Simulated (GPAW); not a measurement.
## CuO (Tenorite): convergence and level of theory in optics

Settings are changed, step by step, from a base run on CuO (Tenorite).

Method: DFT, PBE, plane-wave PAW (GPAW data sets), scalar-relativistic, RPA, optical limit, in GPAW 26.7.0.

### 1. Set-up

It takes space group C2/c (No. 15, monoclinic). Conventional cell: a = 4.684 Å, b = 3.423 Å, c = 5.129 Å, α = 90.00°, β = 99.54°, γ = 90.00°. Nearest to Cu lie 4 O at 1.95 to 1.96 Å. Nearest to O lie 4 Cu at 1.95 to 1.96 Å. Farther neighbours and most contacts between anions are not listed.

### 2. Ground state

The self-consistent density comes first; it also tells whether there is a gap, which decides the occupations and the need for a Drude term.

This step: DFT, PBE, plane-wave PAW (GPAW data sets), scalar-relativistic, ground state (GPAW 26.7.0).

The input, gs.py:

```python
from ase import Atoms
from ase.dft.bandgap import bandgap
from gpaw import GPAW, PW, FermiDirac

atoms = Atoms(['Cu', 'Cu', 'O', 'O'],
              cell=[[2.341850000000, -1.711300000000, 0.000000000000],
                    [2.341850000000, 1.711300000000, 0.000000000000],
                    [-0.850027426800, 0.000000000000, 5.057869394700]],
              scaled_positions=[[0.500000000000, 0.000000000000, 0.500000000000],
                                [0.000000000000, 0.500000000000, 0.000000000000],
                                [0.418400000000, 0.581600000000, 0.750000000000],
                                [0.581600000000, 0.418400000000, 0.250000000000]],
              pbc=[True, True, True])
atoms.calc = GPAW(mode=PW(500), xc='PBE', kpts={'size': (8, 8, 5), 'gamma': True},
                  occupations=FermiDirac(0.05), maxiter=150, txt='gs.txt')
print('energy (eV)', atoms.get_potential_energy())
print('Fermi level (eV)', atoms.calc.get_fermi_level())
print('valence electrons', atoms.calc.get_number_of_electrons())
print('gap (eV)', bandgap(atoms.calc, output=None)[0])
print('direct gap (eV)', bandgap(atoms.calc, direct=True, output=None)[0])
atoms.calc.write('gs.gpw')
```

The run is started by

```sh
> OMP_NUM_THREADS=1 python gs.py
```

Numbers of over 12 decimals in the logs are rounded to 6 here.

Log:

```text
__  _  _
 | _ |_)|_||  |
 |__||  | ||/\| - 26.7.0

Versions:
  Python: 3.12.14
  ASE:    3.29.0
  Numpy:  2.5.5
  Scipy:  1.18.1
  Libxc:  7.0.0

Input parameters:
  mode=PW(ecut=500.0),
  kpts=MonkhorstPack(size=(8, 8, 5), gamma=True),
  maxiter=150,
  occupations=Occupations(name='fermi-dirac', width=0.05, fixmagmom=False),
  xc=XC(name='PBE')

Diagonalizing LCAO Hamiltonian
Converting LCAO to pw mode

          O

[...]
| band index |      eig [eV] | occ [0-2] |
|          0 |       -13.430 |     2.000 |
|        ... |               |           |
|          8 |         3.481 |     2.000 |
|          9 |         3.570 |     2.000 |
[...]
|         23 |        23.264 |     0.000 |
|         24 |        23.496 |     0.000 |

No gap
No difference between direct/indirect transitions

--- standard output ---
energy (eV) -18.866600
Fermi level (eV) 6.563777
valence electrons 34.0
gap (eV) 0.0
direct gap (eV) 0.0
[key lines of the parts left out:]
Converged in 11 steps
Free energy:     -18.875271
dipole moment: (-8.310494, 0.000000, -10.964263)  # |e|*Ang
```

The job ended after 65 s (1 thread of Arm Neoverse V2, shared host; peak memory 0.24 GiB).

This run has no spin polarisation, although Cu can carry a moment.

This step gave:

```
energy       : -18.87 eV
Fermi energy : 6.564 eV
electrons    : 34
```

There are states at the Fermi level within the smearing, so the occupations stay smeared and the carriers get a Drude term.

### 3. Bands for the response

At the fixed density, many empty bands are solved on the mesh of the response, since the spectrum sums over them.

This step: DFT, PBE, plane-wave PAW (GPAW data sets), scalar-relativistic, bands at fixed density (GPAW 26.7.0).

The input, nscf.py:

```python
from ase.dft.bandgap import bandgap
from gpaw import GPAW, FermiDirac

calc = GPAW('gs.gpw').fixed_density(kpts={'size': (11, 11, 6), 'gamma': True}, nbands=45, convergence={'bands': 39},
                                    occupations=FermiDirac(0.05), txt='nscf.txt')
print('gap (eV)', bandgap(calc, output=None)[0])
print('direct gap (eV)', bandgap(calc, direct=True, output=None)[0])
print('top band over the Fermi level (eV)', min(calc.get_eigenvalues(kpt=k)[38] for k in range(len(calc.get_ibz_k_points()))) - calc.get_fermi_level())
calc.write('full.gpw', mode='all')
```

The run is started by

```sh
> OMP_NUM_THREADS=1 python nscf.py
```

Log:

```text
Diagonalizing LCAO Hamiltonian
Converting LCAO to pw mode
convergence criteria:
- Maximum integral of absolute [eigenst]ate change: 4e-08 eV^2 / valence electron
maximum number of iterations: 150

SCF iterations
|iter     |      energy | eigst |  dens |
|iter:   1||             | +3.09 |       |
|iter:   2||             | +1.68 |       |
|iter:   3||             | +0.73 |       |
[...]
|iter:  11||             | -6.61 |       |
|iter:  12||             | -7.34 |       |
|iter:  13||             | -7.88c|       |
SCF steps: 13
  __  _  _
 | _ |_)|_||  |
 |__||  | ||/\| - 26.7.0

Versions:
  Python: 3.12.14
  ASE:    3.29.0
  Numpy:  2.5.5
  Scipy:  1.18.1
  Libxc:  7.0.0

Input parameters:
  mode=PW(ecut=500.0),
  convergence={'bands': 39},
  gpts=array([15, 15, 27]),
  kpts=MonkhorstPack(size=(11, 11, 6), gamma=True),
  maxiter=150,
  nbands=45,
  occupations=Occupations(name='fermi-dirac', width=0.05, fixmagmom=False),
  parallel={},
  xc=XC(name='PBE')

--- standard output ---
gap (eV) 0.0
direct gap (eV) 0.0
top band over the Fermi level (eV) 30.207128
```

Elapsed: 4.6 min, on 1 thread; peak memory 0.53 GiB.

### 4. Dielectric function, RPA

Local fields let the induced charge screen the field inside the cell, which as a rule lowers ε, most along directions where the density is uneven.

This step: DFT, PBE, plane-wave PAW (GPAW data sets), scalar-relativistic, RPA, optical limit (GPAW 26.7.0).

The input, df.py:

```python
from gpaw.response.df import DielectricFunction

df = DielectricFunction('full.gpw', frequencies={'type': 'nonlinear', 'domega0': 0.03, 'omega2': 8},
                        ecut=60,
                        eta=0.2,
                        nbands=39,
                        rate=0.1,
                        txt='df.txt')
for direction in ['x', 'y', 'z']:
    df.get_dielectric_function(xc='RPA', direction=direction, filename=f'df_{direction}.csv')
```

The run is started by

```sh
> OMP_NUM_THREADS=1 python df.py
```

Log:

```text
Using integrator: PointIntegrator
NonLinearFrequencyDescriptor(from 0.000 to 57.067 eV, 482 points)
Nonperiodic BCs:  [False False False]
Using integrator: PointIntegrator
NonLinearFrequencyDescriptor(from 0.000 to 57.067 eV, 482 points)
Nonperiodic BCs:  [False False False]
Using integrator: PointIntegrator

Calculating chi0 body with:
    Ground state adapter containing:
    Number of spins: 1
    Number of kpoints: 726
    Number of irreducible kpoints: 364
    Number of completely occupied states: 16
    Number of partially occupied states: 18

[...]
Integral kind: spectral function wings

Calculating drude chi0 with:
    Number of frequency points:482
    Plasma frequency decay rate: 0.1 eV

    Ground state adapter containing:
    Number of spins: 1
    Number of kpoints: 726
    Number of irreducible kpoints: 364
    Number of completely occupied states: 16
    Number of partially occupied states: 18

Symmetries of q_c:
    Direct symmetries (Uq -> q): 2
    Indirect symmetries (TUq -> q): 0
In total 2 allowed symmetries.

364 groups of equivalent kpoints. 49.862259% reduction.

Integral kind: intraband
Plasma frequency:
[[4.31-0.j   0.  -0.01j 0.  +3.49j]
 [0.  -0.01j 2.3 -0.j   0.  +0.j  ]
 [0.  +3.49j 0.  +0.j   4.65-0.j  ]]
```

Wall time 41 s (1 thread); peak memory 0.29 GiB.

The Im ε has structure finer than the step of the table below, so its rows give means over 1 eV, whole bins alone (the curve runs from 0.305 to 21.9 eV). Peaks (eV: height): E ∥ x 5.9: 4.16; E ∥ y 1.9: 5.52, 6.5: 4.94, 11.0: 2.56; E ∥ z 1.9: 11.8, 4.7: 3.66, 10.9: 2.89.

Sum at mesh points, not converged in k. Im ε against photon energy; means over each step:

| photon energy (eV) | E ∥ x | E ∥ y | E ∥ z |
| --- | --- | --- | --- |
| 1 | 21.9 | 9.55 | 16.7 |
| 2 | 5.94 | 4.93 | 10.3 |
| 3 | 2.49 | 2.85 | 4.91 |
| 4 | 1.57 | 1.95 | 2.67 |
| 5 | 3.13 | 4.16 | 3.31 |
| 6 | 3.92 | 4.73 | 2.99 |
| 7 | 3.72 | 3.94 | 3.26 |
| 8 | 2.63 | 2.62 | 2.28 |
| 9 | 1.99 | 1.76 | 1.37 |
| 10 | 1.61 | 2.06 | 1.76 |
| 11 | 1.89 | 2.48 | 2.73 |
| 12 | 2.02 | 2.17 | 2.50 |
| 13 | 2.02 | 1.74 | 1.73 |
| 14 | 2.13 | 1.58 | 1.53 |
| 15 | 2.00 | 1.67 | 1.53 |
| 16 | 1.64 | 1.51 | 1.44 |
| 17 | 1.33 | 1.25 | 1.39 |
| 18 | 1.15 | 1.11 | 1.37 |
| 19 | 1.07 | 1.09 | 1.33 |
| 20 | 1.04 | 0.925 | 1.18 |
| 21 | 0.863 | 0.761 | 0.965 |

### 5. ALDA kernel

The adiabatic LDA kernel adds short-range exchange and correlation to the response; in crystals it binds no excitons.

This step: DFT, PBE, plane-wave PAW (GPAW data sets), scalar-relativistic, linear-response TDDFT with the ALDA kernel, optical limit (GPAW 26.7.0).

df.py, as its differences from that of step 4:

```diff
@@ -9,2 +9,2 @@
 for direction in ['x', 'y', 'z']:
-    df.get_dielectric_function(xc='RPA', direction=direction, filename=f'df_{direction}.csv')
+    df.get_dielectric_function(xc='ALDA', direction=direction, filename=f'df_{direction}.csv')
```

The run is started by

```sh
> OMP_NUM_THREADS=1 python df.py
```

Log:

```text
Using integrator: PointIntegrator
NonLinearFrequencyDescriptor(from 0.000 to 57.067 eV, 482 points)
Nonperiodic BCs:  [False False False]
Using integrator: PointIntegrator
NonLinearFrequencyDescriptor(from 0.000 to 57.067 eV, 482 points)
Nonperiodic BCs:  [False False False]
Using integrator: PointIntegrator

Calculating chi0 body with:
    Ground state adapter containing:
    Number of spins: 1
    Number of kpoints: 726
    Number of irreducible kpoints: 364
    Number of completely occupied states: 16
    Number of partially occupied states: 18

[...]
Integral kind: spectral function wings

Calculating drude chi0 with:
    Number of frequency points:482
    Plasma frequency decay rate: 0.1 eV

    Ground state adapter containing:
    Number of spins: 1
    Number of kpoints: 726
    Number of irreducible kpoints: 364
    Number of completely occupied states: 16
    Number of partially occupied states: 18

Symmetries of q_c:
    Direct symmetries (Uq -> q): 2
    Indirect symmetries (TUq -> q): 0
In total 2 allowed symmetries.

364 groups of equivalent kpoints. 49.862259% reduction.

Integral kind: intraband
Plasma frequency:
[[4.31-0.j   0.  -0.01j 0.  +3.49j]
 [0.  -0.01j 2.3 -0.j   0.  +0.j  ]
 [0.  +3.49j 0.  +0.j   4.65-0.j  ]]
```

Wall time 46 s (1 thread); peak memory 0.53 GiB.

The runs together, line E ∥ x. Im ε, E ∥ x against photon energy; read off at these points:

| photon energy (eV) | base run | ALDA kernel |
| --- | --- | --- |
| 0.50 | 66.7 | 66.8 |
| 1.00 | 15.8 | 15.9 |
| 1.50 | 6.59 | 6.62 |
| 2.00 | 6.42 | 6.46 |
| 2.50 | 4.11 | 4.12 |
| 3.00 | 2.38 | 2.39 |
| 3.50 | 1.36 | 1.37 |
| 4.00 | 1.46 | 1.48 |
| 4.50 | 2.20 | 2.23 |
| 5.00 | 3.30 | 3.35 |
| 5.50 | 3.74 | 3.79 |
| 5.92 | 4.16 | 4.22 |
| 6.00 | 4.07 | 4.13 |
| 6.50 | 3.97 | 4.08 |
| 6.71 | 4.15 | 4.23 |
| 7.00 | 3.82 | 3.84 |
| 7.50 | 2.95 | 2.94 |
| 8.00 | 2.62 | 2.60 |
| 8.50 | 2.31 | 2.29 |
| 9.00 | 1.97 | 1.97 |
| 9.50 | 1.66 | 1.68 |
| 10.00 | 1.55 | 1.57 |
| 10.50 | 1.70 | 1.73 |
| 11.00 | 1.90 | 1.96 |
| 11.50 | 2.11 | 2.18 |
| 12.00 | 1.99 | 2.05 |
| 12.50 | 1.95 | 2.02 |
| 13.00 | 2.05 | 2.12 |
| 13.50 | 1.96 | 2.02 |
| 14.00 | 2.19 | 2.27 |
| 14.22 | 2.22 | 2.29 |
| 14.50 | 2.13 | 2.19 |
| 15.00 | 2.05 | 2.11 |
| 15.50 | 1.80 | 1.84 |
| 16.00 | 1.64 | 1.68 |
| 16.50 | 1.48 | 1.52 |
| 17.00 | 1.34 | 1.38 |
| 17.50 | 1.19 | 1.23 |
| 18.00 | 1.15 | 1.19 |
| 18.50 | 1.11 | 1.15 |
| 19.00 | 1.06 | 1.12 |
| 19.50 | 1.09 | 1.18 |
| 20.00 | 1.06 | 1.07 |
| 20.50 | 0.915 | 0.913 |
| 21.00 | 0.884 | 0.881 |
| 21.50 | 0.774 | 0.769 |

The Im ε, E ∥ x (base run) has a distinct peak at 5.92 eV. 

### 6. Summary of results

What this shows: The carriers' damping of 0.1 eV is typed, not computed; it shapes the response at the lowest energies. The run has no spin polarisation; magnetic order or correlation, untested here, could change the spectrum. In this version of GPAW the matrix elements of the optical limit are incomplete, which can lower ε − 1 by up to a tenth where first-row anions or d states rule, and shift it by more in d metals. GPAW's carrier term has the form −ωp²/(ω + i·rate)², which damps like twice the rate and fails at low energy, so the curves leave the lowest energies out. In the base run the sum runs over mesh points 0.21 Å⁻¹ apart with no interpolation, so peaks are partly noise of the mesh, and the Drude plasma energy, a sum over the Fermi surface, isn't converged.

[Machine, clock and banner lines and Python warnings are left out of the logs.]

[Logs are printed without paths, hosts, clocks, repeated set-up lines and the standing remarks that a program may print on its own settings, such as how far it seeks lower states.]

[Hosts, paths, dates, database ids (printed as entryN), source tags and the programs' standing remarks are cut or masked in the printed files.]
